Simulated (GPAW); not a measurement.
# Cost against accuracy in the optics of BaS, part 2 of 2

Aim: to see which settings the spectrum of BaS depends on, and what each costs.

GPAW 26.7.0; DFT, revPBE, plane-wave PAW (GPAW data sets), scalar-relativistic, RPA, optical limit.

So far, electronic dielectric constant ε∞, mean over x, y and z (by symmetry where fewer were run): step 4 (dielectric function, RPA) 4.36.

## (8) Bootstrap kernel with scissors of 2 eV

The bootstrap kernel takes its long-range strength from the dielectric function itself, with no typed parameter.

This step: DFT, revPBE, plane-wave PAW (GPAW data sets), scalar-relativistic, linear-response TDDFT with the bootstrap kernel, optical limit (GPAW 26.7.0).

df.py reads:

```python
from gpaw.response.df import DielectricFunction

df = DielectricFunction('full.gpw', frequencies={'type': 'nonlinear', 'domega0': 0.03, 'omega2': 8},
                        ecut=50,
                        eta=0.1,
                        nbands=40,
                        eshift=2,
                        txt='df.txt')
for direction in ['x']:
    df.get_dielectric_function(xc='Bootstrap', direction=direction, filename=f'df_{direction}.csv')
```

Launch:

```sh
$ OMP_NUM_THREADS=1 python df.py
```

Numbers of over 12 decimals in the logs are rounded to 6 here.

The program printed:

```text
Using integrator: PointIntegrator
NonLinearFrequencyDescriptor(from 0.000 to 58.991 eV, 486 points)
Nonperiodic BCs:  [False False False]
Using integrator: PointIntegrator
NonLinearFrequencyDescriptor(from 0.000 to 58.991 eV, 486 points)
Nonperiodic BCs:  [False False False]

Calculating chi0 body with:
    Ground state adapter containing:
    Number of spins: 1
    Number of kpoints: 4096
    Number of irreducible kpoints: 145
    Number of completely occupied states: 8
    Number of partially occupied states: 8

    Linear response parametrization:
    q_c: [0.0, 0.0, 0.0]
[...]
Calculating chi0 optical extensions with:
    Ground state adapter containing:
    Number of spins: 1
    Number of kpoints: 4096
    Number of irreducible kpoints: 145
    Number of completely occupied states: 8
    Number of partially occupied states: 8

    Linear response parametrization:
    Number of frequency points: 486
    Planewave cutoff: 50.0
    Number of bands: 40
    Number of planewaves: 59
    Broadening (eta): 0.1
Integrating chi0 head and wings.

Symmetries of q_c:
    Direct symmetries (Uq -> q): 48
    Indirect symmetries (TUq -> q): 0
In total 48 allowed symmetries.

145 groups of equivalent kpoints. 96.4599609375% reduction.

Integral kind: spectral function wings
```

Wall time 20 s (1 thread of Arm Neoverse V2, shared host); peak memory 0.31 GiB.

Numbers from this step:

- electronic dielectric constant ε∞, mean over x, y and z (by symmetry where fewer were run): 4.257
- main peak of Im epsilon, first axis: 7.543 eV

The Im ε has structure finer than the step of the table below, so its rows give means over 0.5 eV, whole bins alone (the curve runs from 0 to 25.0 eV). Peaks (eV: height): base run 6.87: 6.65, 19.33: 1.71; bootstrap kernel with scissors of 2 eV 7.55: 7.81, 21.35: 1.56.

The runs together. Im ε against photon energy; means over each step:

```csv
photon energy (eV),base run,bootstrap kernel with scissors of 2 eV
0.5,0.0118,0.00616
1.0,0.0264,0.0128
1.5,0.0498,0.0206
2.0,0.118,0.0305
2.5,0.721,0.0443
3.0,1.34,0.0660
3.5,1.62,0.108
4.0,2.21,0.252
4.5,2.75,1.61
5.0,3.68,2.84
5.5,4.70,3.43
6.0,5.74,4.74
6.5,5.86,5.59
7.0,6.00,6.95
7.5,4.86,7.46
8.0,3.61,7.01
8.5,2.40,5.97
9.0,1.80,4.67
9.5,1.41,3.62
10.0,1.22,2.45
10.5,1.12,1.77
11.0,1.01,1.41
11.5,0.840,1.16
12.0,0.699,1.06
12.5,0.612,0.988
13.0,0.564,0.932
13.5,0.586,0.785
14.0,0.805,0.674
14.5,1.18,0.607
15.0,1.32,0.579
15.5,1.32,0.635
16.0,1.21,0.908
16.5,1.16,1.31
17.0,1.13,1.38
17.5,1.11,1.35
18.0,1.12,1.22
18.5,1.12,1.16
19.0,1.25,1.13
19.5,1.43,1.11
20.0,1.01,1.13
20.5,0.890,1.12
21.0,0.855,1.27
21.5,0.848,1.30
22.0,0.711,0.913
22.5,0.647,0.829
23.0,0.693,0.811
23.5,0.656,0.790
24.0,0.540,0.656
24.5,0.510,0.610
```

ε∞ goes from 4.36 to 4.26 and the main peak, at 6.86 eV before, now lies at 7.54 eV, at about the same cost with the bands' step included (this step alone took 20 s, against 20 s). Kernel and scissors change together here, so their effects are mixed.

## (9) Coarser mesh, 8×8×8

A change of the response mesh tests the sum over the zone.

This step: DFT, revPBE, plane-wave PAW (GPAW data sets), scalar-relativistic, bands at fixed density (GPAW 26.7.0).

nscf.py reads:

```python
from ase.dft.bandgap import bandgap
from gpaw import GPAW, FermiDirac

calc = GPAW('gs.gpw').fixed_density(kpts={'size': (8, 8, 8), 'gamma': True}, nbands=46, convergence={'bands': 40},
                                    occupations=FermiDirac(0.001), txt='nscf.txt')
print('gap (eV)', bandgap(calc, output=None)[0])
print('direct gap (eV)', bandgap(calc, direct=True, output=None)[0])
print('top band over the Fermi level (eV)', min(calc.get_eigenvalues(kpt=k)[39] for k in range(len(calc.get_ibz_k_points()))) - calc.get_fermi_level())
calc.write('full.gpw', mode='all')
```

Launch:

```sh
$ OMP_NUM_THREADS=1 python nscf.py
```

The program printed:

```text
Diagonalizing LCAO Hamiltonian
Converting LCAO to pw mode
convergence criteria:
- Maximum integral of absolute [eigenst]ate change: 4e-08 eV^2 / valence electron
maximum number of iterations: 150

SCF iterations
|iter     |      energy | eigst |  dens |
|iter:   1||             | +3.63 |       |
|iter:   2||             | +2.37 |       |
|iter:   3||             | +1.35 |       |
[...]
|iter:  12||             | -6.73 |       |
|iter:  13||             | -7.32 |       |
|iter:  14||             | -7.92c|       |
SCF steps: 14
  __  _  _
 | _ |_)|_||  |
 |__||  | ||/\| - 26.7.0

Versions:
  Python: 3.12.14
  ASE:    3.29.0
  Numpy:  2.5.5
  Scipy:  1.18.1
  Libxc:  7.0.0

Input parameters:
  mode=PW(ecut=400.0),
  convergence={'bands': 40},
  gpts=array([21, 21, 21]),
  kpts=MonkhorstPack(size=(8, 8, 8), gamma=True),
  maxiter=150,
  nbands=46,
  occupations=Occupations(name='fermi-dirac', width=0.001, fixmagmom=False),
  parallel={},
  xc=XC(name='revPBE')

--- standard output ---
gap (eV) 2.241734
direct gap (eV) 2.369656
top band over the Fermi level (eV) 28.427590
```

It took 36 s on 1 thread; peak memory 0.17 GiB.

Against step 3 (now k-mesh 8×8×8), the gap on the k-mesh stays at 2.24 eV.

## (10) Dielectric function on the coarser mesh, 8×8×8

The spectrum is a sum over the zone, so the mesh is the first thing to converge.

This step: DFT, revPBE, plane-wave PAW (GPAW data sets), scalar-relativistic, RPA, optical limit (GPAW 26.7.0).

df.py reads:

```python
from gpaw.response.df import DielectricFunction

df = DielectricFunction('full.gpw', frequencies={'type': 'nonlinear', 'domega0': 0.03, 'omega2': 8},
                        ecut=50,
                        eta=0.1,
                        nbands=40,
                        txt='df.txt')
for direction in ['x']:
    df.get_dielectric_function(xc='RPA', direction=direction, filename=f'df_{direction}.csv')
```

Launch:

```sh
$ OMP_NUM_THREADS=1 python df.py
```

The program printed:

```text
Using integrator: PointIntegrator
NonLinearFrequencyDescriptor(from 0.000 to 58.017 eV, 484 points)
Nonperiodic BCs:  [False False False]
Using integrator: PointIntegrator
NonLinearFrequencyDescriptor(from 0.000 to 58.017 eV, 484 points)
Nonperiodic BCs:  [False False False]

Calculating chi0 body with:
    Ground state adapter containing:
    Number of spins: 1
    Number of kpoints: 512
    Number of irreducible kpoints: 29
    Number of completely occupied states: 8
    Number of partially occupied states: 8

    Linear response parametrization:
    q_c: [0.0, 0.0, 0.0]
[...]
Calculating chi0 optical extensions with:
    Ground state adapter containing:
    Number of spins: 1
    Number of kpoints: 512
    Number of irreducible kpoints: 29
    Number of completely occupied states: 8
    Number of partially occupied states: 8

    Linear response parametrization:
    Number of frequency points: 484
    Planewave cutoff: 50.0
    Number of bands: 40
    Number of planewaves: 59
    Broadening (eta): 0.1
Integrating chi0 head and wings.

Symmetries of q_c:
    Direct symmetries (Uq -> q): 48
    Indirect symmetries (TUq -> q): 0
In total 48 allowed symmetries.

29 groups of equivalent kpoints. 94.3359375% reduction.

Integral kind: spectral function wings
```

Run time: 6.1 s. Hardware: 1 thread; peak memory 0.29 GiB.

This step gave:

| Property | Result |
| --- | --- |
| electronic dielectric constant ε∞, mean over x, y and z (by symmetry where fewer were run) | 4.364 |
| main peak of Im epsilon, first axis | 5.915 eV |

The Im ε has structure finer than the step of the table below, so its rows give means over 1 eV, whole bins alone (the curve runs from 0 to 25.0 eV). Peaks (eV: height): base run 6.9: 6.65, 19.3: 1.71; dielectric function on the coarser mesh, 8×8×8 5.5: 5.63, 5.9: 7.25, 6.8: 7.13, 7.8: 6.12, 8.6: 3.22, 19.3: 1.78.

The runs together. Table of Im ε by photon energy; means over each step:

```csv
photon energy (eV),base run,"dielectric function on the coarser mesh, 8×8×8"
1,0.0274,0.0278
2,0.186,0.222
3,1.30,1.29
4,2.18,2.16
5,3.66,3.60
6,5.53,5.52
7,5.75,5.75
8,3.65,3.64
9,1.83,1.87
10,1.26,1.31
11,0.979,0.966
12,0.706,0.689
13,0.567,0.598
14,0.835,0.823
15,1.29,1.28
16,1.24,1.25
17,1.13,1.12
18,1.13,1.12
19,1.29,1.31
20,1.05,1.03
21,0.861,0.865
22,0.726,0.746
23,0.680,0.657
24,0.552,0.578
```

ε∞ stays at 4.36 and the main peak, at 6.86 eV before, now lies at 5.91 eV (another peak of like height takes the lead), in 23 % of the base run's time with the bands' step included (this step alone took 6.1 s, against 20 s).

## (11) The ladder

Times include the step that made the bands; memory is that of the last step alone.

Times are for 1 thread of Arm Neoverse V2, shared host. Results by setting:

```csv
no.,run,"electronic dielectric constant ε∞, mean over x, y and z (by symmetry where fewer were run)","main peak of Im epsilon, first axis (eV)",time,memory (GiB)
1,"dielectric function, RPA",4.361,6.859,3.1 min,0.31
2,"local-field cutoff, 15 eV",4.439,6.830,3.1 min,0.24
3,ALDA kernel,4.606,6.702,3.2 min,0.73
4,scissors of 2 eV,3.593,8.859,3.1 min,0.31
5,bootstrap kernel with scissors of 2 eV,4.257,7.543,3.1 min,0.31
6,"dielectric function on the coarser mesh, 8×8×8",4.364,5.915,42 s,0.29
```

## (12) Outcome

```
electronic dielectric constant ε∞, mean over x, y and z (by symmetry where fewer were run) (RPA) : 4.36
main peak of Im epsilon, first axis                                                              : 6.86 eV
```

ε∞ moves most in “scissors of 2 eV” (-18 %), “ALDA kernel” (+6 %) and “bootstrap kernel with scissors of 2 eV” (-2 %). It changes by under 1 % in “dielectric function on the coarser mesh, 8×8×8”. On the mesh the gap is 2.24 eV and the least direct gap 2.37 eV, so on this mesh the band edges lie at different points. Across the runs of step 11 the electronic dielectric constant ε∞, mean over x, y and z (by symmetry where fewer were run) runs from 3.59 (scissors of 2 eV) to 4.61 (ALDA kernel), while the wall time spans a factor of 4.5. In the base spectrum excitons and phonon-assisted transitions are missing; revPBE gaps are as a rule too small, which pulls the onset down and ε∞ up. Long-range and bootstrap kernels model the attraction of electron and hole only roughly. Spin-orbit coupling is left out although heavy atoms are present. The sum runs over mesh points, so small or evenly spaced maxima can still be ripples of the mesh.

[Machine, clock and banner lines and Python warnings are left out of the logs.]

[Logs are printed without paths, hosts, clocks, repeated set-up lines and the standing remarks that a program may print on its own settings, such as how far it seeks lower states.]

[Hosts, paths, dates, database ids (printed as entryN), source tags and the programs' standing remarks are cut or masked in the printed files.]
